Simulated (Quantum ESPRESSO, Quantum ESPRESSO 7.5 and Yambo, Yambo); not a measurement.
**CsI (Pm-3m): G0W0 with Yambo, start to end**

Aim: the G0W0 gap of CsI (Pm-3m) on PBE, step by step.

Calculated with Quantum ESPRESSO 7.5 and Yambo 5.3.0; PBE and many-body steps on it, plane waves.

## Step 1: The structure

The structure is cubic, space group Pm-3m (No. 221). Conventional cell: a = 4.567 Å, b = 4.567 Å, c = 4.567 Å, α = 90.00°, β = 90.00°, γ = 90.00°. Nearest to Cs lie 8 I at 3.95 Å. Nearest to I lie 8 Cs at 3.95 Å. Farther neighbours and most contacts between anions are not listed.

As a file:

```cif
data_structure
_symmetry_space_group_name_H-M 'Pm-3m'
_symmetry_Int_Tables_number 221
_cell_length_a 4.5667
_cell_length_b 4.5667
_cell_length_c 4.5667
_cell_angle_alpha 90.000
_cell_angle_beta 90.000
_cell_angle_gamma 90.000
_cell_volume 95.24
loop_
_atom_site_label
_atom_site_type_symbol
_atom_site_symmetry_multiplicity
_atom_site_Wyckoff_symbol
_atom_site_fract_x
_atom_site_fract_y
_atom_site_fract_z
_atom_site_occupancy
Cs1 Cs 1 a 0.00000 0.00000 0.00000 1
I1 I 1 b 0.50000 0.50000 0.50000 1
```

The cell and positions come from the Crystallography Open Database and are kept as given unless a step says otherwise. Spin-orbit coupling is left out unless a step names it.

## Step 2: Ground state

This step: Quantum ESPRESSO 7.5; DFT, PBE, plane waves, norm-conserving pseudopotentials.

The ground-state density comes first.

pw.in

```
&control
  calculation = 'scf'
  prefix = 'x'
  outdir = 'o'
  pseudo_dir = 'pseudo'
/
&system
  ibrav = 0
  nat = 2
  ntyp = 2
  ecutwfc = 76.0
  nbnd = 22
  force_symmorphic = .true.
/
&electrons
  conv_thr = 1e-10
  electron_maxstep = 80
  mixing_beta = 0.5
/
ATOMIC_SPECIES
  Cs 132.91 Cs.upf
  I 126.9 I.upf
CELL_PARAMETERS angstrom
  4.5667000000 0.0000000000 0.0000000000
  0.0000000000 4.5667000000 0.0000000000
  0.0000000000 0.0000000000 4.5667000000
ATOMIC_POSITIONS crystal
  Cs 0.0000000000 0.0000000000 0.0000000000
  I 0.5000000000 0.5000000000 0.5000000000
K_POINTS automatic
  4 4 4 0 0 0
```

The run is started by

```bash
> OMP_NUM_THREADS=1 mpirun -n 4 pw.x -nk 4 -in pw.in > pw.out
```

The program printed:

```text
Program PWSCF v.7.5 starts

     This program is part of the open-source Quantum ESPRESSO suite
     for quantum simulation of materials; please cite
         "P. Giannozzi et al., J. Phys.:Condens. Matter 21 395502 (2009);
         "P. Giannozzi et al., J. Phys.:Condens. Matter 29 465901 (2017);
         "P. Giannozzi et al., J. Chem. Phys. 152 154105 (2020);
     in publications or presentations arising from this work. More details at
     Message from routine setup:
     using ibrav=0 with symmetry is DISCOURAGED, use correct ibrav instead

     G-vector sticks info

     bravais-lattice index     =            0
     lattice parameter (alat)  =       8.6298  a.u.
     unit-cell volume          =     642.6937 (a.u.)^3
     number of atoms/cell      =            2
     number of atomic types    =            2
     number of electrons       =        34.00
     number of Kohn-Sham states=           22
     kinetic-energy cutoff     =      76.0000  Ry
     charge density cutoff     =     304.0000  Ry
     scf convergence threshold =      1.0E-10
     mixing beta               =       0.5000
     number of iterations used =            8  plain     mixing
     Exchange-correlation= PBE
                           (   1   4   3   4   0   0   0)

     celldm(1)=   8.629812  celldm(2)=   0.000000  celldm(3)=   0.000000
     celldm(4)=   0.000000  celldm(5)=   0.000000  celldm(6)=   0.000000

     crystal axes: (cart. coord. in units of alat)
               a(1) = (   1.000000   0.000000   0.000000 )
               a(2) = (   0.000000   1.000000   0.000000 )
               a(3) = (   0.000000   0.000000   1.000000 )

     reciprocal axes: (cart. coord. in units 2 pi/alat)
               b(1) = (  1.000000  0.000000  0.000000 )
               b(2) = (  0.000000  1.000000  0.000000 )
               b(3) = (  0.000000  0.000000  1.000000 )
     Pseudo is Norm-conserving + core correction, Zval =  9.0
     Generated using ONCVPSP code by D. R. Hamann
     Using radial grid of 2414 points,  8 beta functions with:
     Pseudo is Norm-conserving + core correction, Zval = 25.0
     Generated using ONCVPSP code by D. R. Hamann
     Using radial grid of 1188 points,  8 beta functions with:
     Cs                9.00   132.91000     Cs( 1.00)
     I                25.00   126.90000     I ( 1.00)

     48 Sym. Ops., with inversion, found

   Cartesian axes

     site n.     atom                  positions (alat units)
         1        Cs     tau(   1) = (   0.0000000   0.0000000   0.0000000  )
         2        I      tau(   2) = (   0.5000000   0.5000000   0.5000000  )

     number of k points=    10
                       cart. coord. in units 2pi/alat
        k(    1) = (   0.0000000   0.0000000   0.0000000), wk =   0.0312500
        k(    2) = (   0.0000000   0.0000000   0.2500000), wk =   0.1875000
        k(    3) = (   0.0000000   0.0000000  -0.5000000), wk =   0.0937500
        k(    4) = (   0.0000000   0.2500000   0.2500000), wk =   0.3750000
        k(    5) = (   0.0000000   0.2500000  -0.5000000), wk =   0.3750000
        k(    6) = (   0.0000000  -0.5000000  -0.5000000), wk =   0.0937500
        k(    7) = (   0.2500000   0.2500000   0.2500000), wk =   0.2500000
        k(    8) = (   0.2500000   0.2500000  -0.5000000), wk =   0.3750000
        k(    9) = (   0.2500000  -0.5000000  -0.5000000), wk =   0.1875000
        k(   10) = (  -0.5000000  -0.5000000  -0.5000000), wk =   0.0312500

     Dense  grid:    57555 G-vectors     FFT dimensions: (  48,  48,  48)

     Initial potential from superposition of free atoms

     starting charge      33.9618, renormalised to      34.0000
     Starting wfcs are   18 randomized atomic wfcs +    4 random wfcs

     per-process dynamical memory:    42.0 Mb

     Self-consistent Calculation

     iteration #  1     ecut=    76.00 Ry     beta= 0.50

     Threshold (ethr) on eigenvalues was too large:
     Diagonalizing with lowered threshold

     total energy              =    -672.30520551 Ry
     estimated scf accuracy    <       0.02693173 Ry

     iteration #  2     ecut=    76.00 Ry     beta= 0.50

     total energy              =    -672.30858329 Ry
     estimated scf accuracy    <       0.00233740 Ry

     iteration #  3     ecut=    76.00 Ry     beta= 0.50

     total energy              =    -672.30906874 Ry
     estimated scf accuracy    <       0.00026370 Ry

     iteration #  4     ecut=    76.00 Ry     beta= 0.50

     total energy              =    -672.30913023 Ry
     estimated scf accuracy    <       0.00002995 Ry

     iteration #  5     ecut=    76.00 Ry     beta= 0.50

     total energy              =    -672.30913726 Ry
     estimated scf accuracy    <       0.00000044 Ry

     iteration #  6     ecut=    76.00 Ry     beta= 0.50

     total energy              =    -672.30913785 Ry
     estimated scf accuracy    <       0.00000007 Ry

     iteration #  7     ecut=    76.00 Ry     beta= 0.50

     total energy              =    -672.30913788 Ry
     estimated scf accuracy    <       0.00000003 Ry

     iteration #  8     ecut=    76.00 Ry     beta= 0.50

     End of self-consistent calculation

          k = 0.0000 0.0000 0.0000 (  7123 PWs)   bands (ev):

  -169.0729-115.9300-115.9300-115.9300 -38.3161 -38.3161 -38.3161 -38.3024
   -38.3024 -15.8789  -6.1663  -2.5761  -2.5761  -2.5761   4.4149   4.4149
     4.4149   8.3877   8.7083   8.7083  12.2976  12.2976

          k = 0.0000 0.0000 0.2500 (  7156 PWs)   bands (ev):

  -169.0729-115.9301-115.9300-115.9300 -38.3222 -38.3222 -38.3143 -38.3130
   -38.3060 -15.8666  -6.1714  -2.6524  -2.5446  -2.5446   3.5700   4.3416
     4.3416   9.0700   9.5056   9.9535  12.1772  12.1774

          k = 0.0000 0.0000-0.5000 (  7224 PWs)   bands (ev):

  -169.0730-115.9302-115.9302-115.9302 -38.3354 -38.3354 -38.3276 -38.3273
   -38.3177 -15.8543  -6.1799  -2.7128  -2.5125  -2.5125   2.9526   4.2650
     4.2650   9.7200  11.0037  11.2403  11.2602  12.4220

          k = 0.0000 0.2500 0.2500 (  7179 PWs)   bands (ev):

     [... further k-points ...]

     highest occupied, lowest unoccupied level (ev):     4.5004    8.3877

!    total energy              =    -672.30913788 Ry
     estimated scf accuracy    <          6.7E-11 Ry

     The total energy is the sum of the following terms:
     one-electron contribution =    -575.77653840 Ry
     hartree contribution      =     270.56019545 Ry
     xc contribution           =     -93.15830752 Ry
     ewald contribution        =    -273.93448741 Ry

     convergence has been achieved in   8 iterations

     XML data file, charge density, pseudopotentials, collected wavefunctions

=------------------------------------------------------------------------------=
   JOB DONE.
=------------------------------------------------------------------------------=
```

Run time: 7.8 s. Hardware: 4 MPI ranks of Arm Neoverse V1, shared host; peak memory 0.35 GiB.

Numbers from this step:

* total energy: -9147.2318 eV
* gap: 3.887 eV
* k of the valence top: 0, -0.5, -0.5
* k of the conduction bottom: 0, 0, 0
* least direct gap: 3.973 eV

The gap is indirect, with the least direct gap 0.09 eV higher.

## Step 3: Bands along the symmetry lines

Levels along a band path, at the cheap level, show where the edges lie and whether the meshes to come will hold them.

pw.in

```
&control
  calculation = 'bands'
  prefix = 'x'
  outdir = 'o'
  pseudo_dir = 'pseudo'
/
&system
  ibrav = 0
  nat = 2
  ntyp = 2
  ecutwfc = 76.0
  nbnd = 23
  force_symmorphic = .true.
/
&electrons
  conv_thr = 1e-9
  electron_maxstep = 80
  diago_full_acc = .true.
  diago_thr_init = 5e-6
/
ATOMIC_SPECIES
  Cs 132.91 Cs.upf
  I 126.9 I.upf
CELL_PARAMETERS angstrom
  4.5667000000 0.0000000000 0.0000000000
  0.0000000000 4.5667000000 0.0000000000
  0.0000000000 0.0000000000 4.5667000000
ATOMIC_POSITIONS crystal
  Cs 0.0000000000 0.0000000000 0.0000000000
  I 0.5000000000 0.5000000000 0.5000000000
K_POINTS crystal
  50
  0.00000000 0.00000000 0.00000000 1
  0.00000000 0.06250000 0.00000000 1
  0.00000000 0.12500000 0.00000000 1
  0.00000000 0.18750000 0.00000000 1
  0.00000000 0.25000000 0.00000000 1
  0.00000000 0.31250000 0.00000000 1
  0.00000000 0.37500000 0.00000000 1
  0.00000000 0.43750000 0.00000000 1
  0.00000000 0.50000000 0.00000000 1
  0.06250000 0.50000000 0.00000000 1
  0.12500000 0.50000000 0.00000000 1
  0.18750000 0.50000000 0.00000000 1
  0.25000000 0.50000000 0.00000000 1
  0.31250000 0.50000000 0.00000000 1
  0.37500000 0.50000000 0.00000000 1
  0.43750000 0.50000000 0.00000000 1
  0.50000000 0.50000000 0.00000000 1
  0.43750000 0.43750000 0.00000000 1
  0.37500000 0.37500000 0.00000000 1
  0.31250000 0.31250000 0.00000000 1
  0.25000000 0.25000000 0.00000000 1
  0.18750000 0.18750000 0.00000000 1
  0.12500000 0.12500000 0.00000000 1
  0.06250000 0.06250000 0.00000000 1
  0.00000000 0.00000000 0.00000000 1
  0.06250000 0.06250000 0.06250000 1
  0.12500000 0.12500000 0.12500000 1
  0.18750000 0.18750000 0.18750000 1
  0.25000000 0.25000000 0.25000000 1
  0.31250000 0.31250000 0.31250000 1
  0.37500000 0.37500000 0.37500000 1
  0.43750000 0.43750000 0.43750000 1
  0.50000000 0.50000000 0.50000000 1
  0.43750000 0.50000000 0.43750000 1
  0.37500000 0.50000000 0.37500000 1
  0.31250000 0.50000000 0.31250000 1
  0.25000000 0.50000000 0.25000000 1
  0.18750000 0.50000000 0.18750000 1
  0.12500000 0.50000000 0.12500000 1
  0.06250000 0.50000000 0.06250000 1
  0.00000000 0.50000000 0.00000000 1
  0.50000000 0.50000000 0.50000000 1
  0.50000000 0.50000000 0.43750000 1
  0.50000000 0.50000000 0.37500000 1
  0.50000000 0.50000000 0.31250000 1
  0.50000000 0.50000000 0.25000000 1
  0.50000000 0.50000000 0.18750000 1
  0.50000000 0.50000000 0.12500000 1
  0.50000000 0.50000000 0.06250000 1
  0.50000000 0.50000000 0.00000000 1
```

The program printed:

```text
[banner, memory and clock lines left out]
Program PWSCF v.7.5 starts

     Atomic positions and unit cell read from directory:
     o/x.save/

     Message from routine setup:
     using ibrav=0 with symmetry is DISCOURAGED, use correct ibrav instead

     G-vector sticks info

     bravais-lattice index     =            0
     lattice parameter (alat)  =       8.6298  a.u.
     unit-cell volume          =     642.6937 (a.u.)^3
     number of atoms/cell      =            2
     number of atomic types    =            2
     number of electrons       =        34.00
     number of Kohn-Sham states=           23
     kinetic-energy cutoff     =      76.0000  Ry
     charge density cutoff     =     304.0000  Ry
     Exchange-correlation= PBE
                           (   1   4   3   4   0   0   0)

     celldm(1)=   8.629812  celldm(2)=   0.000000  celldm(3)=   0.000000
     celldm(4)=   0.000000  celldm(5)=   0.000000  celldm(6)=   0.000000

     crystal axes: (cart. coord. in units of alat)
               a(1) = (   1.000000   0.000000   0.000000 )
               a(2) = (   0.000000   1.000000   0.000000 )
               a(3) = (   0.000000   0.000000   1.000000 )

     reciprocal axes: (cart. coord. in units 2 pi/alat)
               b(1) = (  1.000000  0.000000  0.000000 )
               b(2) = (  0.000000  1.000000  0.000000 )
               b(3) = (  0.000000  0.000000  1.000000 )
     Pseudo is Norm-conserving + core correction, Zval =  9.0
     Generated using ONCVPSP code by D. R. Hamann
     Using radial grid of 2414 points,  8 beta functions with:
     Pseudo is Norm-conserving + core correction, Zval = 25.0
     Generated using ONCVPSP code by D. R. Hamann
     Using radial grid of 1188 points,  8 beta functions with:
     Cs                9.00   132.91000     Cs( 1.00)
     I                25.00   126.90000     I ( 1.00)

     48 Sym. Ops., with inversion, found

   Cartesian axes

     site n.     atom                  positions (alat units)
         1        Cs     tau(   1) = (   0.0000000   0.0000000   0.0000000  )
         2        I      tau(   2) = (   0.5000000   0.5000000   0.5000000  )

     number of k points=    50
                       cart. coord. in units 2pi/alat
        k(    1) = (   0.0000000   0.0000000   0.0000000), wk =   0.0400000
        k(    2) = (   0.0000000   0.0625000   0.0000000), wk =   0.0400000
        k(    3) = (   0.0000000   0.1250000   0.0000000), wk =   0.0400000
[...]
[... 38 further rows ...]
        k(   49) = (   0.5000000   0.5000000   0.0625000), wk =   0.0400000
        k(   50) = (   0.5000000   0.5000000   0.0000000), wk =   0.0400000

     Dense  grid:    57555 G-vectors     FFT dimensions: (  48,  48,  48)

     The potential is recalculated from file :
     o/x.save/charge-density

     Starting wfcs are   18 randomized atomic wfcs +    5 random wfcs

     Band Structure Calculation

     End of band structure calculation

          k = 0.0000 0.0000 0.0000 (  7123 PWs)   bands (ev):

  -169.0728-115.9300-115.9300-115.9300 -38.3161 -38.3161 -38.3161 -38.3024
   -38.3024 -15.8789  -6.1663  -2.5761  -2.5761  -2.5761   4.4149   4.4149
     4.4149   8.3877   8.7083   8.7084  12.2976  12.2976  12.2976

          k = 0.0000 0.0625 0.0000 (  7132 PWs)   bands (ev):

  -169.0728-115.9300-115.9300-115.9300 -38.3187 -38.3187 -38.3171 -38.3030
   -38.3029 -15.8780  -6.1666  -2.5825  -2.5737  -2.5737   4.3355   4.4094
     4.4094   8.4840   8.7317   8.7951  12.2786  12.2786  12.3152

          k = 0.0000 0.1250 0.0000 (  7140 PWs)   bands (ev):

  -169.0728-115.9300-115.9300-115.9300 -38.3175 -38.3175 -38.3158 -38.3107
   -38.3033 -15.8753  -6.1675  -2.6001  -2.5669  -2.5669   4.1274   4.3938
     4.3938   8.7352   8.8013   9.0558  12.2341  12.2341  12.3669

[...]
k = 0.5000 0.5000 0.0625 (  7204 PWs)   bands (ev):

  -169.0729-115.9301-115.9301-115.9301 -38.3345 -38.3286 -38.3286 -38.3177
   -38.3146 -15.8312  -5.9946  -2.9351  -2.9351  -2.4876   3.6306   3.6306
     4.4331   8.8443   9.5608  10.6506  10.6506  14.0833  14.0839

          k = 0.5000 0.5000 0.0000 (  7184 PWs)   bands (ev):

  -169.0729-115.9301-115.9301-115.9300 -38.3299 -38.3253 -38.3253 -38.3137
   -38.3085 -15.8320  -5.9983  -2.9392  -2.9392  -2.4732   3.6481   3.6481
     4.5003   8.7699   9.4446  10.6309  10.6309  14.0853  14.1163

     XML data file, pseudopotentials, collected wavefunctions
```

Wall time 10 s (4 MPI ranks); peak memory 0.3 GiB.

This step gave:

```yaml
gap: 3.887 eV
k_of_the_valence_top: 0.5, 0.5, 0
k_of_the_conduction_bottom: 0, 0, 0
least_direct_gap: 3.973 eV
```

The gap is 3.887 eV, as in the run before at this level.

Electronic bands along the path, in eV, zero at the top of the highest filled band:

| point | band 14 | band 15 | band 16 | band 17 | band 18 | band 19 | band 20 | band 21 |
| --- | --- | --- | --- | --- | --- | --- | --- | --- |
| Γ | -7.08 | -0.09 | -0.09 | -0.09 | 3.89 | 4.21 | 4.21 | 7.80 |
| halfway | -7.04 | -0.93 | -0.16 | -0.16 | 4.57 | 5.01 | 5.45 | 7.68 |
| X | -7.01 | -1.55 | -0.24 | -0.24 | 5.22 | 6.50 | 6.74 | 6.76 |
| halfway | -6.99 | -1.21 | -0.58 | -0.12 | 4.97 | 5.54 | 6.79 | 6.85 |
| M | -6.97 | -0.85 | -0.85 | 0.00 | 4.27 | 4.94 | 6.13 | 6.13 |
| halfway | -7.02 | -0.94 | -0.55 | -0.14 | 5.03 | 5.25 | 6.09 | 6.77 |
| Γ | -7.08 | -0.09 | -0.09 | -0.09 | 3.89 | 4.21 | 4.21 | 7.80 |
| halfway | -7.14 | -0.72 | -0.69 | -0.69 | 5.99 | 5.99 | 6.21 | 6.30 |
| R | -7.33 | -1.29 | -1.29 | -1.29 | 7.20 | 7.20 | 7.20 | 7.87 |
| halfway | -7.17 | -1.13 | -0.83 | -0.48 | 5.52 | 5.85 | 5.98 | 7.36 |
| X | -7.01 | -1.55 | -0.24 | -0.24 | 5.22 | 6.50 | 6.74 | 6.76 |
| jump to R | -7.33 | -1.29 | -1.29 | -1.29 | 7.20 | 7.20 | 7.20 | 7.87 |
| halfway | -7.16 | -1.08 | -1.08 | -0.74 | 5.38 | 6.39 | 6.45 | 6.45 |
| M | -6.97 | -0.85 | -0.85 | 0.00 | 4.27 | 4.94 | 6.13 | 6.13 |

[end of part 1 of 3]

[Paths, hosts, dates, memory and timing lines, banners, echoed tables and standing remarks are left out of the program output.]

[Logs are printed without paths, hosts, clocks, repeated set-up lines and the standing remarks that a program may print on its own settings, such as how far it seeks lower states.]

[Runs of the session that timed out or met a known fault of the program may be left out.]

[Hosts, paths, dates, database ids (printed as entryN), source tags and the programs' standing remarks are cut or masked in the printed files.]
